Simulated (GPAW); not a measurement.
# HfSi2: optical spectrum from first principles

Aim: the dielectric function of HfSi2, and the optical constants that follow from it.

Calculated with GPAW 26.7.0; DFT, PBE, plane-wave PAW (GPAW data sets), scalar-relativistic, RPA, optical limit.

This is a report of a sequence of runs, with most program output left out.

### 1. The starting structure

Symmetry: Cmcm, No. 63, orthorhombic system. Conventional cell: a = 3.672 Å, b = 14.570 Å, c = 3.641 Å, α = 90.00°, β = 90.00°, γ = 90.00°. Nearest to Hf lie 10 Si at 2.67 to 3.02 Å. Si has 4 Si at 2.59 Å and 4 Hf at 2.78 to 2.79 Å nearest. Si has 2 Si at 2.50 Å and 6 Hf at 2.67 to 3.02 Å nearest. Farther neighbours are not listed.

### 2. Ground state

First the ground state: is it a metal or has it a gap?

This step: DFT, PBE, plane-wave PAW (GPAW data sets), scalar-relativistic, ground state (GPAW 26.7.0).

File gs.py:

```python
from ase import Atoms
from ase.dft.bandgap import bandgap
from gpaw import GPAW, PW, FermiDirac

atoms = Atoms(['Hf', 'Hf', 'Si', 'Si', 'Si', 'Si'],
              cell=[[1.836000000000, -7.285000000000, 0.000000000000],
                    [1.836000000000, 7.285000000000, 0.000000000000],
                    [0.000000000000, 0.000000000000, 3.641000000000]],
              scaled_positions=[[0.106000000000, 0.894000000000, 0.250000000000],
                                [0.894000000000, 0.106000000000, 0.750000000000],
                                [0.750000000000, 0.250000000000, 0.250000000000],
                                [0.250000000000, 0.750000000000, 0.750000000000],
                                [0.441000000000, 0.559000000000, 0.250000000000],
                                [0.559000000000, 0.441000000000, 0.750000000000]],
              pbc=[True, True, True])
atoms.calc = GPAW(mode=PW(450), xc='PBE', kpts={'size': (6, 6, 6), 'gamma': True},
                  occupations=FermiDirac(0.05), maxiter=150, txt='gs.txt')
print('energy (eV)', atoms.get_potential_energy())
print('Fermi level (eV)', atoms.calc.get_fermi_level())
print('valence electrons', atoms.calc.get_number_of_electrons())
print('gap (eV)', bandgap(atoms.calc, output=None)[0])
print('direct gap (eV)', bandgap(atoms.calc, direct=True, output=None)[0])
atoms.calc.write('gs.gpw')
```

Launch:

```bash
$ OMP_NUM_THREADS=1 python gs.py
```

Wall time 2.2 min (1 thread of Arm Neoverse V1, shared host); peak memory 0.27 GiB.

Read-outs, printed or worked out from the files:

- energy: -39.92 eV
- Fermi energy: 10.37 eV
- electrons: 40

There are states at the Fermi level within the smearing, so the occupations stay smeared and the carriers get a Drude term.

### 3. Bands for the response

The response needs many more empty bands than the density does.

This step: DFT, PBE, plane-wave PAW (GPAW data sets), scalar-relativistic, bands at fixed density (GPAW 26.7.0).

File nscf.py:

```python
from ase.dft.bandgap import bandgap
from gpaw import GPAW, FermiDirac

calc = GPAW('gs.gpw').fixed_density(kpts={'size': (10, 10, 10), 'gamma': True}, nbands=59, convergence={'bands': 53},
                                    occupations=FermiDirac(0.05), txt='nscf.txt')
print('gap (eV)', bandgap(calc, output=None)[0])
print('direct gap (eV)', bandgap(calc, direct=True, output=None)[0])
print('top band over the Fermi level (eV)', min(calc.get_eigenvalues(kpt=k)[52] for k in range(len(calc.get_ibz_k_points()))) - calc.get_fermi_level())
calc.write('full.gpw', mode='all')
```

Launch:

```bash
$ OMP_NUM_THREADS=1 python nscf.py
```

The job ended after 23 min (1 thread; peak memory 0.93 GiB).

### 4. Dielectric function, RPA

Local fields let the induced charge screen the field inside the cell, which as a rule lowers ε, most along directions where the density is uneven.

This step: DFT, PBE, plane-wave PAW (GPAW data sets), scalar-relativistic, RPA, optical limit (GPAW 26.7.0).

File df.py:

```python
from gpaw.response.df import DielectricFunction

df = DielectricFunction('full.gpw', frequencies={'type': 'nonlinear', 'domega0': 0.03, 'omega2': 8},
                        ecut=50,
                        eta=0.2,
                        nbands=53,
                        rate=0.1,
                        txt='df.txt')
for direction in ['x', 'y', 'z']:
    df.get_dielectric_function(xc='RPA', direction=direction, filename=f'df_{direction}.csv')
```

Launch:

```bash
$ OMP_NUM_THREADS=1 python df.py
```

Elapsed: 5.9 min, on 1 thread; peak memory 0.45 GiB.

Sum at mesh points, not converged in k. The Im ε by photon energy; read off at these points:

| photon energy (eV) | E ∥ x | E ∥ y | E ∥ z |
| --- | --- | --- | --- |
| 0.50 | 67.6 | 24.7 | 46.9 |
| 1.00 | 35.6 | 23.6 | 22.8 |
| 1.50 | 21.2 | 22.0 | 20.9 |
| 1.84 | 24.7 | 20.9 | 20.1 |
| 2.00 | 23.6 | 23.0 | 19.6 |
| 2.43 | 20.2 | 28.5 | 20.7 |
| 2.50 | 19.4 | 27.9 | 21.2 |
| 3.00 | 16.5 | 24.0 | 19.8 |
| 3.50 | 18.7 | 19.4 | 21.3 |
| 3.59 | 19.1 | 18.3 | 20.6 |
| 4.00 | 17.6 | 15.2 | 20.1 |
| 4.50 | 15.4 | 13.6 | 17.9 |
| 5.00 | 14.3 | 13.1 | 15.7 |
| 5.50 | 11.1 | 10.7 | 11.0 |
| 6.00 | 9.25 | 9.27 | 9.28 |
| 6.50 | 7.73 | 8.15 | 7.93 |
| 7.00 | 5.87 | 7.31 | 6.08 |
| 7.50 | 4.90 | 5.60 | 4.85 |
| 8.00 | 3.91 | 4.49 | 3.75 |
| 8.50 | 3.13 | 3.46 | 2.98 |
| 9.00 | 2.71 | 2.57 | 2.47 |
| 9.50 | 2.37 | 2.09 | 1.91 |
| 10.00 | 1.85 | 1.72 | 1.54 |
| 10.50 | 1.58 | 1.40 | 1.31 |
| 11.00 | 1.33 | 1.22 | 1.12 |
| 11.50 | 1.05 | 1.05 | 0.946 |
| 12.00 | 0.883 | 0.888 | 0.778 |
| 12.50 | 0.732 | 0.757 | 0.664 |
| 13.00 | 0.674 | 0.630 | 0.613 |
| 13.50 | 0.587 | 0.487 | 0.496 |
| 14.00 | 0.485 | 0.428 | 0.394 |
| 14.50 | 0.403 | 0.382 | 0.333 |

Values under 1 per cm are given as 1; sum at mesh points, not converged in k. Table of absorption coefficient by photon energy:

| photon energy (eV) | E ∥ x (1/cm) | E ∥ y (1/cm) | E ∥ z (1/cm) |
| --- | --- | --- | --- |
| 0.492 | 3.0e5 | 1.7e5 | 3.7e5 |
| 1.010 | 4.4e5 | 2.3e5 | 3.2e5 |
| 1.486 | 4.1e5 | 3.5e5 | 3.9e5 |
| 1.985 | 6.2e5 | 4.7e5 | 4.9e5 |
| 2.508 | 7.4e5 | 8.2e5 | 6.8e5 |
| 3.018 | 7.7e5 | 1.0e6 | 7.9e5 |
| 3.510 | 9.8e5 | 1.2e6 | 1.1e6 |
| 3.980 | 1.2e6 | 1.2e6 | 1.3e6 |
| 4.516 | 1.3e6 | 1.3e6 | 1.5e6 |
| 4.981 | 1.6e6 | 1.4e6 | 1.7e6 |
| 5.515 | 1.6e6 | 1.6e6 | 1.7e6 |
| 6.021 | 1.7e6 | 1.7e6 | 1.8e6 |
| 6.494 | 1.8e6 | 1.7e6 | 1.9e6 |
| 6.985 | 1.8e6 | 1.8e6 | 1.9e6 |
| 7.496 | 1.9e6 | 1.9e6 | 1.9e6 |
| 8.026 | 1.9e6 | 1.9e6 | 1.9e6 |
| 8.516 | 1.8e6 | 2.0e6 | 1.9e6 |
| 9.023 | 1.8e6 | 1.9e6 | 1.9e6 |
| 9.483 | 1.8e6 | 1.9e6 | 1.9e6 |
| 10.026 | 1.8e6 | 1.8e6 | 1.8e6 |
| 10.519 | 1.8e6 | 1.8e6 | 1.8e6 |
| 11.029 | 1.8e6 | 1.7e6 | 1.7e6 |
| 11.479 | 1.7e6 | 1.7e6 | 1.7e6 |
| 12.023 | 1.7e6 | 1.7e6 | 1.6e6 |
| 12.504 | 1.6e6 | 1.6e6 | 1.6e6 |
| 13.000 | 1.5e6 | 1.6e6 | 1.6e6 |
| 13.512 | 1.5e6 | 1.5e6 | 1.5e6 |
| 14.040 | 1.5e6 | 1.4e6 | 1.4e6 |
| 14.493 | 1.4e6 | 1.4e6 | 1.4e6 |

The reflectivity at normal incidence has structure finer than the step of the table below, so its rows give means over 0.5 eV, whole bins alone (the curve runs from 0.305 to 15.0 eV). Peaks (eV: height): E ∥ x 1.95: 53.5, 11.56: 65.1; E ∥ y 1.08: 52.7, 2.47: 55.4, 13.51: 67.6; E ∥ z 14.22: 68.9.

Sum at mesh points, not converged in k. The reflectivity at normal incidence by photon energy; means over each step:

| photon energy (eV) | E ∥ x (%) | E ∥ y (%) | E ∥ z (%) |
| --- | --- | --- | --- |
| 1.0 | 63.2 | 51.7 | 54.5 |
| 1.5 | 51.6 | 50.4 | 49.5 |
| 2.0 | 52.8 | 51.4 | 48.6 |
| 2.5 | 50.4 | 54.9 | 49.5 |
| 3.0 | 46.8 | 55.2 | 49.4 |
| 3.5 | 49.4 | 54.7 | 52.6 |
| 4.0 | 52.0 | 52.2 | 53.6 |
| 4.5 | 52.0 | 51.0 | 55.2 |
| 5.0 | 55.1 | 52.0 | 58.7 |
| 5.5 | 55.6 | 53.3 | 58.8 |
| 6.0 | 56.5 | 53.4 | 58.3 |
| 6.5 | 58.7 | 53.7 | 59.8 |
| 7.0 | 59.1 | 55.4 | 62.3 |
| 7.5 | 59.5 | 59.3 | 62.9 |
| 8.0 | 60.7 | 60.3 | 64.5 |
| 8.5 | 60.9 | 63.0 | 64.4 |
| 9.0 | 59.7 | 64.6 | 65.2 |
| 9.5 | 60.5 | 64.4 | 66.8 |
| 10.0 | 62.3 | 64.7 | 66.9 |
| 10.5 | 62.1 | 64.7 | 66.4 |
| 11.0 | 62.8 | 64.2 | 66.4 |
| 11.5 | 64.6 | 63.7 | 66.5 |
| 12.0 | 64.2 | 64.0 | 67.2 |
| 12.5 | 64.7 | 64.4 | 66.5 |
| 13.0 | 62.5 | 65.8 | 65.5 |
| 13.5 | 62.9 | 67.5 | 67.5 |
| 14.0 | 64.2 | 65.9 | 68.8 |
| 14.5 | 65.1 | 64.9 | 68.3 |

Sum at mesh points, not converged in k. Loss function −Im 1/ε at q → 0 against energy loss; read off at these points:

| energy loss (eV) | E ∥ x | E ∥ y | E ∥ z |
| --- | --- | --- | --- |
| 0.5 | 0.0147 | 0.0399 | 0.0116 |
| 1.0 | 0.0279 | 0.0216 | 0.0430 |
| 1.5 | 0.0413 | 0.0292 | 0.0386 |
| 2.0 | 0.0405 | 0.0270 | 0.0405 |
| 2.5 | 0.0506 | 0.0330 | 0.0400 |
| 3.0 | 0.0565 | 0.0414 | 0.0435 |
| 3.5 | 0.0511 | 0.0512 | 0.0463 |
| 4.0 | 0.0569 | 0.0644 | 0.0498 |
| 4.5 | 0.0641 | 0.0713 | 0.0547 |
| 5.0 | 0.0635 | 0.0727 | 0.0552 |
| 5.5 | 0.0746 | 0.0810 | 0.0686 |
| 6.0 | 0.0802 | 0.0878 | 0.0760 |
| 6.5 | 0.0817 | 0.0944 | 0.0782 |
| 7.0 | 0.0946 | 0.0967 | 0.0810 |
| 7.5 | 0.101 | 0.0947 | 0.0905 |
| 8.0 | 0.109 | 0.104 | 0.0947 |
| 8.5 | 0.122 | 0.105 | 0.108 |
| 9.0 | 0.140 | 0.114 | 0.114 |
| 9.5 | 0.146 | 0.130 | 0.121 |
| 10.0 | 0.155 | 0.144 | 0.136 |
| 10.5 | 0.174 | 0.162 | 0.154 |
| 11.0 | 0.189 | 0.183 | 0.172 |
| 11.5 | 0.195 | 0.210 | 0.192 |
| 12.0 | 0.228 | 0.229 | 0.210 |
| 12.5 | 0.251 | 0.252 | 0.246 |
| 13.0 | 0.316 | 0.273 | 0.285 |
| 13.5 | 0.340 | 0.300 | 0.297 |
| 14.0 | 0.372 | 0.382 | 0.336 |
| 14.5 | 0.425 | 0.455 | 0.411 |

The Im ε, E ∥ x has structure finer than the step of the table below, so its rows give means over 0.5 eV, whole bins alone (the curve runs from 0.305 to 15.0 eV). Peaks (eV: height): without local fields 1.84: 25.2; with local fields 1.84: 24.7.

Sum at mesh points, not converged in k. The Im ε, E ∥ x by photon energy; means over each step:

| photon energy (eV) | without local fields | with local fields |
| --- | --- | --- |
| 1.0 | 36.4 | 36.5 |
| 1.5 | 22.6 | 22.2 |
| 2.0 | 23.5 | 23.2 |
| 2.5 | 19.1 | 19.1 |
| 3.0 | 16.5 | 16.5 |
| 3.5 | 18.3 | 18.3 |
| 4.0 | 17.4 | 17.4 |
| 4.5 | 15.5 | 15.5 |
| 5.0 | 14.3 | 14.1 |
| 5.5 | 11.4 | 11.2 |
| 6.0 | 9.68 | 9.41 |
| 6.5 | 7.86 | 7.74 |
| 7.0 | 5.91 | 5.92 |
| 7.5 | 4.89 | 4.93 |
| 8.0 | 3.88 | 3.93 |
| 8.5 | 3.12 | 3.15 |
| 9.0 | 2.67 | 2.71 |
| 9.5 | 2.30 | 2.35 |
| 10.0 | 1.81 | 1.86 |
| 10.5 | 1.50 | 1.57 |
| 11.0 | 1.23 | 1.32 |
| 11.5 | 0.960 | 1.06 |
| 12.0 | 0.782 | 0.887 |
| 12.5 | 0.643 | 0.741 |
| 13.0 | 0.575 | 0.670 |
| 13.5 | 0.481 | 0.590 |
| 14.0 | 0.380 | 0.487 |
| 14.5 | 0.321 | 0.401 |

At chosen wavelengths:

| wavelength (nm) | n x | k x | R (%) x | 1/α x | n y | k y | R (%) y | 1/α y |
| --- | --- | --- | --- | --- | --- | --- | --- | --- |
| 1064 | 3.67 | 3.732 | 58.9 | 23 nm | 5.06 | 2.421 | 52.5 | 35 nm |
| 800 | 4.00 | 2.686 | 50.3 | 24 nm | 4.64 | 2.318 | 50.1 | 27 nm |
| 633 | 3.90 | 3.085 | 53.5 | 16 nm | 4.83 | 2.309 | 50.9 | 22 nm |
| 532 | 3.54 | 2.930 | 51.5 | 14 nm | 4.67 | 2.991 | 54.6 | 14 nm |
| 450 | 3.17 | 2.577 | 47.2 | 14 nm | 3.94 | 3.256 | 55.0 | 11 nm |
| 405 | 3.29 | 2.516 | 46.8 | 13 nm | 3.51 | 3.336 | 55.4 | 9.7 nm |
| 365 | 3.40 | 2.617 | 48.1 | 11 nm | 3.10 | 3.288 | 55.1 | 8.8 nm |

A polished face would reflect 51 % of daylight and look light grey (CIE x = 0.313, y = 0.331 under D65).

### 5. Results

What this shows: At this level (PBE, RPA) HfSi2 is a metal. The mesh is too coarse to trust the carriers' weight, the reflectivity or the colour to better than tens of per cent. A polished face would reflect 51 % of daylight and look light grey (CIE x = 0.313, y = 0.331 under D65). The carriers' damping of 0.1 eV is typed, not computed; it shapes the response at the lowest energies. Spin-orbit coupling is left out although heavy atoms are present. In this version of GPAW the matrix elements of the optical limit are incomplete, which can lower ε − 1 by up to a tenth where first-row anions or d states rule, and shift it by more in d metals. GPAW's carrier term has the form −ωp²/(ω + i·rate)², which damps like twice the rate and fails at low energy, so the curves leave the lowest energies out. The sum runs over mesh points 0.18 Å⁻¹ apart with no interpolation, so peaks are partly noise of the mesh, and the Drude plasma energy, a sum over the Fermi surface, isn't converged.

[Machine, clock and banner lines and Python warnings are left out of the logs.]

[Logs are printed without paths, hosts, clocks, repeated set-up lines and the standing remarks that a program may print on its own settings, such as how far it seeks lower states.]

[Hosts, paths, dates, database ids (printed as entryN), source tags and the programs' standing remarks are cut or masked in the printed files.]
